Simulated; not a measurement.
# Sensitivity of the G0W0 gap of HfSiO4 (Hafnon)

A base run on HfSiO4 (Hafnon), then changed inputs.

Calculated with an electronic-structure code; G0W0 on PBE, plane waves, PAW; PAW set soft_1.

In doubt: masses and optical values from hybrid runs of this build are listed as unsure (step 3), which bears on the screening that GW takes from such a start.

## Step 1: The structure

The structure is tetragonal, space group I4_1/amd (No. 141). Conventional cell: a = 6.572 Å, b = 6.572 Å, c = 5.963 Å, α = 90.00°, β = 90.00°, γ = 90.00°. Nearest to Hf lie 8 O at 2.11 to 2.26 Å. Nearest to Si lie 4 O at 1.62 Å. O has 1 Si at 1.62 Å and 2 Hf at 2.11 to 2.26 Å nearest. Farther neighbours and most contacts between anions are not listed.

The cell and positions come from the Crystallography Open Database and are kept as given unless a step says otherwise. Spin-orbit coupling is left out unless a step names it.

## Step 2: The base run: 4×4×4 mesh, 292 empty bands, screening to 100 eV, PAW set soft_1 files

G0W0 replaces the xc potential by the self-energy, built once from these orbitals. Only a window of levels is corrected, while the sums run over the empty bands that the input names. This step takes PAW set soft_1 files.

Input file input.yaml:

```yaml
crystal:
  lattice:
    - [-3.28625, 3.28625, 2.9816]
    - [3.28625, -3.28625, 2.9816]
    - [3.28625, 3.28625, -2.9816]
  atoms:
    - { symbol: Hf, position: [0.75, 0.25, 0.5] }
    - { symbol: Hf, position: [0.0, 0.0, 0.0] }
    - { symbol: Si, position: [0.25, 0.75, 0.5] }
    - { symbol: Si, position: [0.5, 0.5, 0.0] }
    - { symbol: O, position: [0.1353, 0.3198, 0.8155] }
    - { symbol: O, position: [0.0698, 0.7543, 0.6845] }
    - { symbol: O, position: [0.5043, 0.3198, 0.1845] }
    - { symbol: O, position: [0.0698, 0.3853, 0.3155] }
    - { symbol: O, position: [0.6147, 0.9302, 0.6845] }
    - { symbol: O, position: [0.6802, 0.8647, 0.1845] }
    - { symbol: O, position: [0.2457, 0.9302, 0.3155] }
    - { symbol: O, position: [0.6802, 0.4957, 0.8155] }
kpoints:
  mp_grid: { grid: [4, 4, 4] }
hamiltonian:
  xc: pbe
  pseudopotentials: { kind: paw, paw: { folder: soft_1 } }
scf:
  occupations: { method: fixed }
gw:
  n_empty_bands: 292
  ecut_chi: 100
  qp_bands: [v4, c4]
  qp_kpoints: band_edges
  screening: { model: contour_deformation }
```

Started as:

```console
dft run input.yaml --threads 3 --pin off --max-ram 92160MiB --backend cuda --events-out ev --progress --plain --runs-dir out --devices 1 --max-vram 13GiB
```

Numbers of over 12 decimals in the logs are rounded to 6 here.

Log:

```text
GPUs: using 1 of 1 available (devices: 1).
Engine: dft, x86_64-unknown-linux-gnu
Pseudopotentials: kind: paw
Pseudopotential: Hf, paw, valence charge 26, recommended cutoff 420 eV (normal), soft_1/Hf.paw
Pseudopotential: Si, paw, valence charge 4, recommended cutoff 420 eV (normal), soft_1/Si.paw
Pseudopotential: O, paw, valence charge 6, recommended cutoff 420 eV (normal), soft_1/O.paw
Functional definition: PBE
  parameter kappa = 0.804
  parameter beta = 0.066725
  exchange = pbe_x(kappa = kappa, mu = beta*pi^2/3)
  correlation = pbe_c(beta = beta)
device memory: the entry about to start is reckoned to put 3.3 GiB on a device that reports 52.8 GiB free (of which the cap on the GPU budget leaves the run 13.0 GiB)
GPU FFT provider: cuFFT
GPU libraries: cuBLAS 13.8.2, cuFFT 12.4.0, cuSOLVER 12.3.4
Crystal: 12 atoms, lattice volume = 128.798 Å³
Basis set: ecut = 420 eV, 2513 PW (Γ)
Bands: 66, of which v1, the nominal top of the filled ones, is band 54 counted from 1 (53 counted from 0)
Symmetry: 16 space group operations
Space group: I41/amd (ITA 141), of the structure as read, at distance tolerance 5.1e-5 Å
k-points: 13 of 64
Non-local potential: Hf, projectors of the file, l = 0: 3, l = 1: 2, l = 2: 2, l = 3: 3
Non-local potential: Si, projectors of the file, l = 0: 2, l = 1: 2, l = 2: 1
Non-local potential: O, projectors of the file, l = 0: 2, l = 1: 2, l = 2: 1
PAW form: soft (Blöchl's): semilocal exchange-correlation on the pseudo side does not see the compensation charge
PAW one-centre angular grid: Hf, 590 points (default); XC on 64 Gauss nodes
PAW one-centre angular grid: Si, 110 points (default); XC on 64 Gauss nodes
PAW one-centre angular grid: O, 110 points (default); XC on 64 Gauss nodes
Initial density: superposition of atomic densities (chi_scale 0.1, normalization cell, long waves kept (reshape's long-wave potential 0.03 eV rms))
Initial wavefunctions: pseudopotential atomic-orbital guess
GPU buffer pool allocated for 64000 grid points (all kernels)
GPU transforms: local potential and band sums: pruned to the plane-wave sphere, on 40×40×40
Functional: x = pbe(κ = 0.804, μ = 0.219515), c = pbe(β = 0.066725)
SCF iter   1: F=—  HF=-37280.946679 eV  |F-HF|=—  |Δ(HF+E_count)|=         —  Δρ=1.11e-1  dr2=2.33e1  ethr=3.10e-3  ⟨swp⟩=5.0  Hψ=3021  notcnv=0  defer=119
preconditioner: auto → Resta (q_TF=auto, 2.649 Å⁻¹)  ε∞=4.8  [insulator: Δε(μ)=3.444 eV  Ē_g=16.031 eV  n_scr=42 (ndim 8)  ℏωp=31.4 eV  f_vac=0.000  ε∞_Penn≈4.8]
SCF iter   2: F=—  HF=-37274.931844 eV  |F-HF|=—  |Δ(HF+E_count)|=    6.01e0  Δρ=5.10e-2  dr2=4.51e0  ethr=3.10e-3  ⟨swp⟩=3.0  Hψ=1817  notcnv=0  defer=123
[...]
E_xc         = -1223.114673
  E_vxc        = -1342.095228  (∫ρ·V_xc dr)
  E_paw        = -17729.666712  (= ΣΔE_a)
  E_vpaw       = -481.397773  (= ΣTr[D̂ρ^β])
  E_aug_tail   = 0.006530  (compensation charges beyond the density's cutoff)
  E_ewald      = -11311.411650
  E_smearing   = -0.000000  (= −TS)
  E_closure    = -0.000000  (closes the sum)
  Σ components = -37273.374948   (vs F -37273.374948, Δ=0.00e0)
--- Band table (eV; the first three rows and the last of 13) ---
  k-point 0: bands = [... 50 lower, 8.8815, 8.8815, 8.8968, 9.4424, 15.2888, 15.5598, 15.7007, 15.7424, ... 8 higher]
  k-point 1: bands = [... 50 lower, 8.6097, 8.7360, 8.8812, 9.2003, 15.0981, 15.1530, 15.6623, 15.7288, ... 8 higher]
  k-point 2: bands = [... 50 lower, 8.5345, 8.5345, 8.8578, 8.8578, 14.9145, 14.9145, 16.0285, 16.0285, ... 8 higher]
  k-point 12: bands = [... 50 lower, 8.3619, 8.3619, 8.5819, 8.5819, 15.7490, 15.7490, 16.1382, 16.1382, ... 8 higher]
--- G₀W₀: contour deformation, 6 samples at zero and on the imaginary axis and 2 off it, 64 q-points, 292 empty bands' worth ---
  eigenvalues of the whole cell's RPA ε∞ on this k-mesh (on a slab, of 1 + 4πα/V) = 3.7229, 3.7229, 3.9422; static W/v taken at q = 0 is 0.263471
  bands read: the sum over 346 bands ends inside a degenerate multiplet in 2 slots, whose members it reads at an even weight; the widest, k=0: bands 346 to 347 (counted from 1) at 1/2 each
  gw.qp_kpoints: band_edges: 12 of 13 stored k-points solved, in 1 pass; an edge of the gap read off the rows below is read off those points alone
    valence top: of the k-points left out ik 12 came nearest to being solved in a further pass, in band 54 (counted from 1, as in the quasiparticle table): it holds the edge there only if its correction is more favourable than any solved in that band by at least 0.826 eV; those differ by 0.130 eV
    conduction bottom: of the k-points left out ik 12 came nearest to being solved in a further pass, in band 57 (counted from 1, as in the quasiparticle table): it holds the edge there only if its correction is more favourable than any solved in that band by at least 1.009 eV; those differ by 0.471 eV
    ik  band        ε_KS         Σx   Σc(E_QP)       V_xc       Z   E_QP_lin       E_QP  E_QP is
     0    51      8.8815   -26.9861     4.6416   -21.5041  0.7864     8.0343     8.0411  root
     0    52      8.8815   -26.9861     4.6416   -21.5041  0.7864     8.0343     8.0411  root
     0    53      8.8968   -26.3592     4.9014   -20.5255  0.7769     7.9549     7.9646  root
     0    54      9.4424   -26.6162     4.8235   -20.9482  0.7797     8.5906     8.5979  root
     0    55     15.2888   -11.9095    -4.9771   -18.1549  0.8144    16.5737    16.5572  root
     0    56     15.5598   -12.2088    -4.6780   -18.1749  0.8124    16.8646    16.8479  root
     0    57     15.7007    -9.2791    -4.1234   -14.3323  0.8405    16.6362    16.6305  root
     0    58     15.7424   -12.6111    -4.7626   -18.6868  0.8207    17.0712    17.0554  root
[...]
11    55     15.3171   -11.9958    -4.6026   -17.8378  0.8164    16.5709    16.5565  root
    11    56     15.3171   -11.9958    -4.6026   -17.8378  0.8164    16.5709    16.5565  root
    11    57     16.1319   -12.3724    -4.8516   -18.5535  0.8189    17.4783    17.4615  root
    11    58     16.1319   -12.3724    -4.8516   -18.5535  0.8189    17.4783    17.4615  root
[key lines of the parts left out:]
SCF converged after 10 iterations
Free energy (F): -37273.374948 eV
Fermi energy:    9.442400 eV
```

Elapsed: 31 s, on 1 × NVIDIA H100 80GB HBM3 (shared by 6 runs) with 3 threads of AMD EPYC 7R13 (Zen 3), shared host; peak memory 1.5 GiB; 42 s of CPU time.

This step gave:

- bands summed: 346
- RPA ε∞ on this mesh (eigenvalues): 3.723, 3.723, 3.942
- plane waves in the screening matrix: 297
- q-points in the mesh: 64
- G0W0 gap on the mesh: 7.462 eV
- k of the valence top: 0, 0, 0
- k of the conduction bottom: 0, 0, -0.5
- starting gap on the mesh: 5.472 eV
- Z at the valence top: 0.7797
- Z at the conduction bottom: 0.8239
- least direct G0W0 gap on the computed points: 7.958 eV

The gap on the mesh goes from 5.47 eV to 7.46 eV, a correction of +1.99 eV. Between the two edge states, bare exchange in place of the xc potential would open the gap by 11.43 eV, and correlation takes back 9.44 eV.

## Step 3: Variant: starting point

This step: G0W0 on r2SCANh, plane waves, PAW; PAW set soft_1.

input.yaml, as its differences from that of step 2:

```diff
@@ -21,3 +21,3 @@
 hamiltonian:
-  xc: pbe
+  xc: r2scanh
   pseudopotentials: { kind: paw, paw: { folder: soft_1 } }
```

Log:

```text
GPUs: using 1 of 1 available (devices: 1).
[...]
davidson cushion auto → on  (no smearing: the cushion is to keep the highest requested band from converging to the state above it; pin scf.eigensolver.cushion to override)
[...]
GPU FFT provider: cuFFT
GPU libraries: cuBLAS 13.8.2, cuFFT 12.4.0, cuSOLVER 12.3.4
Crystal: 12 atoms, lattice volume = 128.798 Å³
Basis set: ecut = 500 eV, 3231 PW (Γ), exchange–correlation on 180×180×180 points (64 copies of the dense FFT grid, shifted against one another)
Bands: 66, of which v1, the nominal top of the filled ones, is band 54 counted from 1 (53 counted from 0)
[... 1 set-up line as in the run before ...]
[...]
k-points: 13 of 64
[...]
GPU buffer pool allocated for 91125 grid points (all kernels)
[...]
iter 1 solved again at ethr=2.04e-2 eV; its pass at ethr=1.00e-1 eV (dr2=2.20e1 eV) is discarded
[...]
SCF iter   6: F=-37314.996283 eV  HF=-37314.996250 eV  |F-HF|=3.28e-5  |Δ(HF+E_count)|=   5.74e-4  Δρ=4.70e-4  dr2=1.28e-4  dr2_τ=3.83e-5  ethr=1.11e-7  ⟨swp⟩=5.0  Hψ=4885  notcnv=0
SCF 1 stopped early in 6 iterations: F = -37314.996283 eV  dr2 = 1.28e-4
[...]
GPU FFT provider: cuFFT
GPU libraries: cuBLAS 13.8.2, cuFFT 12.4.0, cuSOLVER 12.3.4
[...]
GPU buffer pool allocated for 91125 grid points (all kernels)
[...]
Frozen-core exchange: fock
[...]
Internal energy: -37310.262892 eV  (E = F + TS)
E sigma→0 (E₀):  -37310.262892 eV
Fermi energy:    8.419305 eV
[...]
--- Band table (eV; the first three rows and the last of 13) ---
  k-point 0: bands = [... 50 lower, 7.8379, 7.8621, 7.8621, 8.4193, 15.8075, 16.0751, 16.2657, 16.2657, ... 2 higher]
  k-point 1: bands = [... 50 lower, 7.5812, 7.7205, 7.8348, 8.1672, 15.6133, 15.6640, 16.1965, 16.2563, ... 2 higher]
  k-point 2: bands = [... 50 lower, 7.4837, 7.4837, 7.8108, 7.8108, 15.4233, 15.4233, 16.5734, 16.5734, ... 2 higher]
  k-point 12: bands = [... 50 lower, 7.2987, 7.2987, 7.5443, 7.5443, 16.2641, 16.2641, 16.7126, 16.7126, ... 2 higher]
  guard bands above this table: 6 of the run's 66 bands. The solve was not asked for them (output.publish_guard_bands: true or output.eigenvalues: true publishes all)
[...]
0    51      7.8379   -26.3614     4.4517   -21.6433  0.8056     7.5710     7.5716  root
     0    52      7.8621   -27.0338     4.2511   -22.5904  0.8131     7.6696     7.6699  root
     0    53      7.8621   -27.0338     4.2511   -22.5904  0.8131     7.6696     7.6699  root
     0    54      8.4193   -26.6219     4.3944   -22.0359  0.8078     8.2274     8.2278  root
     0    55     15.8075   -11.7706    -4.7040   -17.5428  0.8384    16.8842    16.8757  root
     0    56     16.0751   -11.9984    -4.4317   -17.5262  0.8374    17.1799    17.1712  root
     0    57     16.2657   -12.4956    -4.5024   -18.0987  0.8433    17.3745    17.3664  root
     0    58     16.2657   -12.4956    -4.5024   -18.0987  0.8433    17.3745    17.3664  root
[...]
11    55     15.8265   -11.7639    -4.3824   -17.1929  0.8405    16.8807    16.8731  root
    11    56     15.8265   -11.7639    -4.3824   -17.1929  0.8405    16.8807    16.8731  root
    11    57     16.6772   -12.3594    -4.5778   -18.0497  0.8415    17.7984    17.7897  root
    11    58     16.6772   -12.3594    -4.5778   -18.0497  0.8415    17.7984    17.7897  root
[key lines of the parts left out:]
Free energy (F): -37310.262892 eV
```

It took 83 s on 1 × NVIDIA H100 80GB HBM3 (shared by 6 runs) with 3 threads; peak memory 2.5 GiB; 2 min of CPU time.

The G0W0 gap on the mesh is 8.143 eV.

Against the base:

```csv
setting,base,variant
start,PBE,r2SCANh
```

```csv
quantity,variant,base
starting gap on the mesh,6.998,5.472
G0W0 gap on the mesh,8.143,7.462
least direct G0W0 gap on the computed points,8.636,7.958
Z at the valence top,0.808,0.780
Z at the conduction bottom,0.846,0.824
```

## Step 4: Variant: coarser q mesh

This step: G0W0 on PBE, plane waves, PAW; PAW set soft_1.

input.yaml, as its differences from that of step 3:

```diff
@@ -21,3 +21,3 @@
 hamiltonian:
-  xc: r2scanh
+  xc: pbe
   pseudopotentials: { kind: paw, paw: { folder: soft_1 } }
@@ -31 +31,2 @@
   screening: { model: contour_deformation }
+  q_mesh: [2, 2, 2]
```

Log:

```text
GPUs: using 1 of 1 available (devices: 1).
[...]
GPU FFT provider: cuFFT
GPU libraries: cuBLAS 13.8.2, cuFFT 12.4.0, cuSOLVER 12.3.4
Crystal: 12 atoms, lattice volume = 128.798 Å³
Basis set: ecut = 420 eV, 2513 PW (Γ)
Bands: 66, of which v1, the nominal top of the filled ones, is band 54 counted from 1 (53 counted from 0)
[... 1 set-up line as in the run before ...]
[...]
k-points: 13 of 64
[...]
GPU buffer pool allocated for 64000 grid points (all kernels)
[...]
SCF iter   1: F=—  HF=-37280.946679 eV  |F-HF|=—  |Δ(HF+E_count)|=         —  Δρ=1.11e-1  dr2=2.33e1  ethr=3.10e-3  ⟨swp⟩=5.0  Hψ=3021  notcnv=0  defer=119
[...]
SCF iter  10: F=-37273.374948 eV  HF=-37273.374948 eV  |F-HF|=8.11e-9  |Δ(HF+E_count)|=   5.87e-8  Δρ=3.50e-6  dr2=1.76e-8  ethr=9.26e-11  ⟨swp⟩=10.5  Hψ=4191  notcnv=0
SCF 1 converged in 10 iterations: F = -37273.374948 eV  dr2 = 1.76e-8
[...]
G₀W₀ screening: q 1/4
[... further progress lines ...]
[...]
SCF converged after 10 iterations
Free energy (F): -37273.374948 eV
[...]
Internal energy: -37273.374948 eV  (E = F + TS)
E sigma→0 (E₀):  -37273.374948 eV
Fermi energy:    9.442400 eV
[...]
--- Band table (eV; the first three rows and the last of 13) ---
  k-point 0: bands = [... 50 lower, 8.8815, 8.8815, 8.8968, 9.4424, 15.2888, 15.5598, 15.7007, 15.7424, ... 8 higher]
  k-point 1: bands = [... 50 lower, 8.6097, 8.7360, 8.8812, 9.2003, 15.0981, 15.1530, 15.6623, 15.7288, ... 8 higher]
  k-point 2: bands = [... 50 lower, 8.5345, 8.5345, 8.8578, 8.8578, 14.9145, 14.9145, 16.0285, 16.0285, ... 8 higher]
  k-point 12: bands = [... 50 lower, 8.3619, 8.3619, 8.5819, 8.5819, 15.7490, 15.7490, 16.1382, 16.1382, ... 8 higher]
[...]
0    51      8.8815   -27.0779     4.7194   -21.5041  0.7849     8.0200     8.0272  root
     0    52      8.8815   -27.0779     4.7194   -21.5041  0.7849     8.0200     8.0272  root
     0    53      8.8968   -26.4442     4.9761   -20.5255  0.7757     7.9442     7.9542  root
     0    54      9.4424   -26.7019     4.8971   -20.9482  0.7784     8.5782     8.5858  root
     0    55     15.2888   -11.8526    -5.0313   -18.1549  0.8134    16.5766    16.5599  root
     0    56     15.5598   -12.1575    -4.7296   -18.1749  0.8115    16.8643    16.8475  root
     0    57     15.7007    -9.1488    -4.2480   -14.3323  0.8372    16.6424    16.6362  root
     0    58     15.7424   -12.5472    -4.8253   -18.6868  0.8194    17.0726    17.0566  root
[...]
11    55     15.3171   -11.9483    -4.6492   -17.8378  0.8154    16.5720    16.5574  root
    11    56     15.3171   -11.9483    -4.6492   -17.8378  0.8154    16.5720    16.5574  root
    11    57     16.1319   -12.3123    -4.9105   -18.5535  0.8176    17.4798    17.4625  root
    11    58     16.1319   -12.3123    -4.9105   -18.5535  0.8176    17.4798    17.4625  root
```

The job ended after 9.8 s (1 × NVIDIA H100 80GB HBM3 (shared by 6 runs) with 3 threads; peak memory 1.4 GiB).

Against the base:

```csv
setting,base,variant
q mesh,-,"[2, 2, 2]"
```

```csv
quantity,variant,base
starting gap on the mesh,5.472,5.472
G0W0 gap on the mesh,7.477,7.462
least direct G0W0 gap on the computed points,7.968,7.958
Z at the valence top,0.778,0.780
Z at the conduction bottom,0.822,0.824
```

## Step 5: Summary of results

```
base           : 7.46 eV, 31 s
starting point : 8.14 eV, 83 s
coarser q mesh : 7.48 eV, 9.8 s
```

Starting point: the gap moves by +0.68 eV and the time by a factor of 2.7 (the plane-wave cutoff goes from 420 to 500 eV). Coarser q mesh: the gap moves by +0.02 eV and the time by a factor of 0.32; such settings are too crude to quote. All runs here use a coarse mesh and modest cutoffs; they test settings and are not final values. The many-body steps are scalar-relativistic: spin-orbit coupling is not in them.

[Paths, hosts, dates, memory and timing lines, banners, echoed tables and standing remarks are left out of the program output.]

[Logs are printed without paths, hosts, clocks, repeated set-up lines and the standing remarks that a program may print on its own settings, such as how far it seeks lower states.]

[Runs of the session that timed out or met a known fault of the program may be left out.]

[Cells called generated may have been cut or substituted from an entry of the Crystallography Open Database or the Materials Project.]

[Hosts, paths, dates, database ids (printed as entryN), source tags and the programs' standing remarks are cut or masked in the printed files.]
